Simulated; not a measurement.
# CeInCu: spectral function in the small cell's zone, part 3 of 3

Wanted: the spectral function A(k,E) of CeInCu along the parent's path. Spin–orbit coupling is left out of the bands unless a step names it.

DFT, LDA+U, plane-wave PAW, default files, scalar-relativistic (the session's first sound run).

So far. Step 2 (Effective bands): At the Fermi level the DOS is 4.30 states/eV a cell, and on the broadened curves Ce 5d holds 49 % of the total there.

In doubt: a part-filled 4f shell, where there is one, can sit in one of many states, so energies may not be the lowest and differences between runs may mislead.

### 3. With PBEsol

This step: DFT, PBEsol+U, plane-wave PAW, default files, scalar-relativistic.

The run is repeated with PBEsol on the same cell, to see how much the levels hang on the functional.

File input.yaml:

```yaml
crystal:
  lattice:
    - [4.7391638077, 0.0, 0.0]
    - [-2.3695819038, 4.1042362501, 0.0]
    - [0.0, 0.0, 6.7344938448]
  atoms:
    - { symbol: Ce, position: [0.0, 0.0, 0.0], spin: 1.0 }
    - { symbol: Ce, position: [0.0, 0.0, 0.5], spin: 1.0 }
    - { symbol: In, position: [0.6666666667, 0.3333333333, 0.25] }
    - { symbol: In, position: [0.3333333333, 0.6666666667, 0.75] }
    - { symbol: Cu, position: [0.6666666667, 0.3333333333, 0.75], spin: 0.6 }
    - { symbol: Cu, position: [0.3333333333, 0.6666666667, 0.25], spin: 0.6 }
magnetization:
  spin_polarized: true
kpoints:
  mp_grid: { grid: [12, 12, 6] }
scf:
  occupations: { method: fermi_dirac, width: 0.05 }
  n_extra_bands: 10
hamiltonian:
  xc: pbesol
  pseudopotentials: { kind: paw }
  hubbard: [{ species: Ce, l: f, u_eff: 5 }]
output:
  forces: true
  stress: true
  eigenstates:
    kpoints:
      - [0.0, 0.0, 0.0]
      - [0.05, 0.0, 0.0]
      - [0.1, 0.0, 0.0]
      - [0.15, 0.0, 0.0]
      - [0.2, 0.0, 0.0]
      - [0.25, 0.0, 0.0]
      # [... 31 more points ...]
      - [0.0, 0.0, -0.16666667]
      - [0.0, 0.0, -0.08333333]
    e_range: [-9.0, 4.0]
    unfold: { supercell_matrix: [[1, 0, 0], [0, 1, 0], [0, 0, 2]] }
```

Started as:

```console
> dft run input.yaml --threads 4 --pin off --max-ram 10240MiB --backend cpu --events-out ev --progress --plain --runs-dir out
```

Numbers of over 12 decimals in the logs are rounded to 6 here.

Log:

```text
[...]
Crystal: 6 atoms, lattice volume = 130.990 Å³
Basis set: ecut = 420 eV, 2561 PW (Γ), exchange–correlation on 64×64×96 points (8 copies of the dense FFT grid, shifted against one another)
Bands: 68, of which v1, the nominal top of the filled ones, is band 44 counted from 1 (43 counted from 0)
Symmetry: 24 space group operations
[...]
k-points: 76 of 864
[...]
Starting moments: Σ|m| = 1.2 μB on 2 of 6 sites
[...]
SCF iter   1: F=—  HF=-37210.030813 eV  |F-HF|=—  |Δ(HF+E_count)|=         —  Δρ=2.34e-1 (↑1.98e-1 ↓2.34e-1)  dr2=1.95e2  dr2_m=1.28e0  M=3.551 μB ∫|m|=3.606 μB  β_m=0.30  ethr=3.10e-3  ⟨swp⟩=4.9  Hψ=40944  notcnv=0  defer=59
[...]
SCF iter   9: F=—  HF=-37197.787010 eV  |F-HF|=—  |Δ(HF+E_count)|=   5.40e-5  Δρ=1.34e-4 (↑5.04e-5 ↓1.34e-4)  dr2=3.66e-5  dr2_m=3.83e-6  M=2.243 μB ∫|m|=2.259 μB  β_m=0.95  ethr=3.91e-7  ⟨swp⟩=2.0  Hψ=15332  notcnv=0
Bands: 54, of which v1, the nominal top of the filled ones, is band 44 counted from 1 (43 counted from 0)
[...]
SCF iter   1: F=—  HF=-37193.171374 eV  |F-HF|=—  |Δ(HF+E_count)|=         —  Δρ=3.38e-2 (↑3.38e-2 ↓2.92e-2)  dr2=5.09e-1  dr2_m=1.08e0  M=-3.612 μB ∫|m|=6.430 μB  ethr=1.14e-6  ⟨swp⟩=9.3  Hψ=53933  notcnv=0  defer=28
[...]
SCF iter  14: F=-37197.882844 eV  HF=-37197.882844 eV  |F-HF|=3.06e-8  |Δ(HF+E_count)|=   1.20e-6  Δρ=2.95e-6 (↑2.95e-6 ↓2.80e-6)  dr2=4.79e-8  dr2_m=7.24e-10  M=2.352 μB ∫|m|=2.402 μB  ethr=1.14e-10  ⟨swp⟩=17.0  Hψ=60892  notcnv=0
SCF 1 converged in 14 iterations: F = -37197.882844 eV  dr2 = 4.79e-8
[...]
NSCF: frozen V_eff on 39 k-points
SCF converged after 23 iterations (9 of them in the search for the orbital order of the open f shells)
Magnetization: 2.3524 μB (45.1762 up, 42.8238 down)
Absolute magnetization: 2.3757 μB (∫|ρ↑−ρ↓|, with the PAW one-centre terms)
[...]
Per-site moments (μB) at R_I (Å): [(1.051483, 1.325220), (1.051483, 1.325220), (0.00589573, 1.128665), (0.00589573, 1.128665), (0.00951994, 1.128665), (0.00951994, 1.128665)]
Free energy (F): -37197.882844 eV
[...]
Internal energy: -37197.846961 eV  (E = F + TS)
E sigma→0 (E₀):  -37197.864902 eV
Entropy (-TS):   -0.035883 eV (-5.981 meV/atom)
Fermi energy:    13.566787 eV
[...]
--- Stress (GPa, compression-positive) ---
        1.620458      -0.000000       0.000000
        0.000000       1.620458       0.000000
        0.000000       0.000000       2.466937
  P = ⅓ Tr σ = 1.9026 GPa (19.026 kbar)
--- Band table (eV; the first three rows and the last of 152) ---
  k-point 0 ↑: bands = [... 40 lower, 11.3664, 12.1870, 12.1870, 13.0287, 13.7969, 13.7969, 14.6483, 15.1341, ... 6 higher]
  k-point 1 ↑: bands = [... 40 lower, 11.7605, 12.3094, 12.3094, 13.2621, 13.9139, 13.9139, 14.5300, 14.5300, ... 6 higher]
  k-point 2 ↑: bands = [... 40 lower, 12.6431, 12.6431, 12.7260, 13.7427, 13.7840, 13.7840, 14.2666, 14.2666, ... 6 higher]
  k-point 75 ↓: bands = [... 40 lower, 12.4921, 12.4921, 13.9053, 13.9053, 14.3073, 14.3073, 15.8503, 15.8503, ... 6 higher]
Occupation matrices written to <dir>
```

The job ended after 75 s (4 threads of Intel Xeon 6975P-C (Granite Rapids), shared host; peak memory 1.6 GiB).

This step gave:

```
free energy             : -37197.8828 eV
energy at zero smearing : -37197.8649 eV
smearing term TS        : 0.03588 eV
Fermi energy            : 13.57 eV
magnetization           : 2.352 μB
absolute magnetization  : 2.376 μB
site moments            : 1.051, 1.051, 0.005896, 0.005896, 0.009520, 0.009520 μB
pressure                : 1.903 GPa
```

A(k,E), total, spin up over k along the path and E. Zero: Fermi level.

Ten even steps from '0' (0.0 eV⁻¹) to '9' (6.8 eV⁻¹), each cell a mean:
```
001122222211100000000000000000
445555544455544430144114653444
011134444431110022112454100000
010000000000001014302430000000
100000000000001110323011000000
000000122210000002164301000011
000022100012100111500130122210
223322000000122113110003100234
321000100002223430010001443200
121101121121121100001001233110
344333345644443322223445444555
767889999987767777777777899998
333311111123333334444443311121
000010011100000000000000000012
000001100000000000000000000000
000000000000000000000110000000
000011222210000000001001110011
000011100010000000010000000000
000100000001000000100000000000
001000000000110011000000000000
210000000000012210000000000000
000000000000000000000000000000
```
Columns: k along the path (Å⁻¹) from 0 to 4.23; rows upwards: E (eV) from -8.7 to 3.36.

Peaks of A(k,E) at the labelled points: for each region the eleven nearest the zero at most, each over 6 % of that point's highest, and the highest may be left out; weight and spread sum the levels within three half widths or 0.3 eV, so near peaks share levels. Peaks of the spectral function, the first 40 of 65 rows:

| point | weight on | E (eV) | A (1/eV) | weight near the peak | rms spread of levels (eV) |
| --- | --- | --- | --- | --- | --- |
| Γ | total | -3.06 | 18.83 | 5.062 | 0.037 |
| Γ | total | -2.74 | 9.586 | 3.409 | 0.156 |
| Γ | total | -2.46 | 4.03 | 3.744 | 0.22 |
| Γ | total | -2.4 | 4.06 | 1.786 | 0.106 |
| Γ | total | -2.26 | 4.473 | 1.786 | 0.106 |
| Γ | total | -1.34 | 12.15 | 3.777 | 0.041 |
| Γ | total | -0.54 | 4.143 | 0.953 | 0 |
| Γ | total | -0.08 | 4.143 | 0.964 | 0 |
| Γ | total | 0.98 | 4.893 | 1.749 | 0.06 |
| Γ | total | 1.06 | 4.589 | 1.749 | 0.06 |
| Γ | total | 2.72 | 8.587 | 2.397 | 0.058 |
| M | total | -2.96 | 19.5 | 8.882 | 0.114 |
| M | total | -2.86 | 18.74 | 9.792 | 0.138 |
| M | total | -2.14 | 2.914 | 0.594 | 0.046 |
| M | total | -0.72 | 4.086 | 0.925 | 0 |
| M | total | -0.36 | 4.505 | 1.008 | 0.023 |
| M | total | 0 | 6.612 | 2.029 | 0.063 |
| M | total | 1.82 | 4.993 | 2.957 | 0.118 |
| M | total | 2.06 | 8.798 | 3.942 | 0.157 |
| M | total | 2.24 | 5.731 | 2.956 | 0.091 |
| M | total | 2.8 | 11.61 | 4.212 | 0.069 |
| M | total | 3.24 | 9.562 | 3.548 | 0.082 |
| K | total | -5.64 | 8.789 | 2.518 | 0.03 |
| K | total | -3.88 | 5.692 | 1.468 | 0.023 |
| K | total | -2.92 | 16.51 | 9.232 | 0.135 |
| K | total | -2.7 | 20.02 | 11.04 | 0.151 |
| K | total | -2.12 | 3.23 | 0.958 | 0.144 |
| K | total | 0.28 | 4.171 | 0.99 | 0 |
| K | total | 0.68 | 4.306 | 1.032 | 0.005 |
| K | total | 2.04 | 8.795 | 3.783 | 0.097 |
| K | total | 2.24 | 8.948 | 3.783 | 0.097 |
| K | total | 2.84 | 9.913 | 2.922 | 0.093 |
| K | total | 3.3 | 13.15 | 3.626 | 0.062 |
| A | total | -2.74 | 10.13 | 3.591 | 0.161 |
| A | total | -2.4 | 5.074 | 2.214 | 0.11 |
| A | total | -2.24 | 4.913 | 2.214 | 0.11 |
| A | total | 0.24 | 9.909 | 3.761 | 0.063 |
| A | total | 0.34 | 9.938 | 3.761 | 0.063 |
| A | total | 1.08 | 1.445 | 0.251 | 0.051 |
| A | total | 1.58 | 9.584 | 3.881 | 0.087 |

Levels are drawn here with a half width of 0.08 eV, so heights of A(k,E) don't compare between steps with other widths.

### 4. Results

```yaml
least_gap_of_the_main_run_on_its_meshes_and_path: under 0.05 eV or none
weight_of_the_stored_levels_near_the_edges_6_ev_each_way_at_most_held_by_levels_of_under_half_a_state: 21 %, in 10.8 levels a point
strongest_listed_peak_within_13_ev_of_the_zero_at_1486p7_ev: 3.0 eV binding, mostly Cu 3d
strongest_listed_peak_within_13_ev_of_the_zero_at_21p2_ev: 3.0 eV binding, mostly Cu 3d
ce_4f_centre_of_the_filled_part: -2.21 eV (1.1 states an atom)
```

In CeInCu, 50 % of the unfolded weight of the stored levels near the edges (6 eV each way at most) lies in levels of weight 0.8 or more, which follow one band of the small cell, and 21 % in levels under 0.5 (counting the strongest levels, 40 or so a point); close or degenerate levels can share a band's weight without a visible splitting, and the cell has no clear gap on its mesh. At 21.2 eV the valence spectrum has its highest listed peaks within 10.8 eV at 1.0 eV (Ce 5d) and 3.0 eV (Cu 3d). At 1486.7 eV the valence spectrum has its highest listed peaks within 13 eV at 2.2 eV (Ce 4f) and 3.0 eV (Cu 3d), and the deeper In 4d line at 14.2 eV is higher still (without the spin–orbit splitting that a measurement shows). The shell named is the one with most of the intensity, cross sections included, not always the one with most states there. The state is magnetic, reached from one typed start; no other magnetic start was tried. The structure comes from a computed Materials Project entry, not from a measurement. Band theory can't give the multiplets or the screened and unscreened peaks that open f shells show in photoemission, so the f part is a rough guide. Spin–orbit coupling is left out, which matters for the heavy atoms here. The small cell is a construct: the lattice that results if the sites told apart by the superstructure are taken as alike. No such crystal need exist. Point labels of the unfolded spectra are those of the small cell's ideal zone; band tables of other cells use their own zones, and a strained cell shifts the points a little. In an ordered cell, fractional weights come from the new period, which folds the small cell's bands onto each other and mixes them.

[Logs are printed without paths, hosts, clocks, repeated set-up lines and the standing remarks that a program may print on its own settings, such as how far it seeks lower states.]

[Hosts, paths, dates, database ids (printed as entryN), source tags and the programs' standing remarks are cut or masked in the printed files.]

[Maps of the electrostatic potential energy from the program leave out the sawtooth potential of an applied field or a dipole correction, so their vacuum need not be flat; work functions include it.]
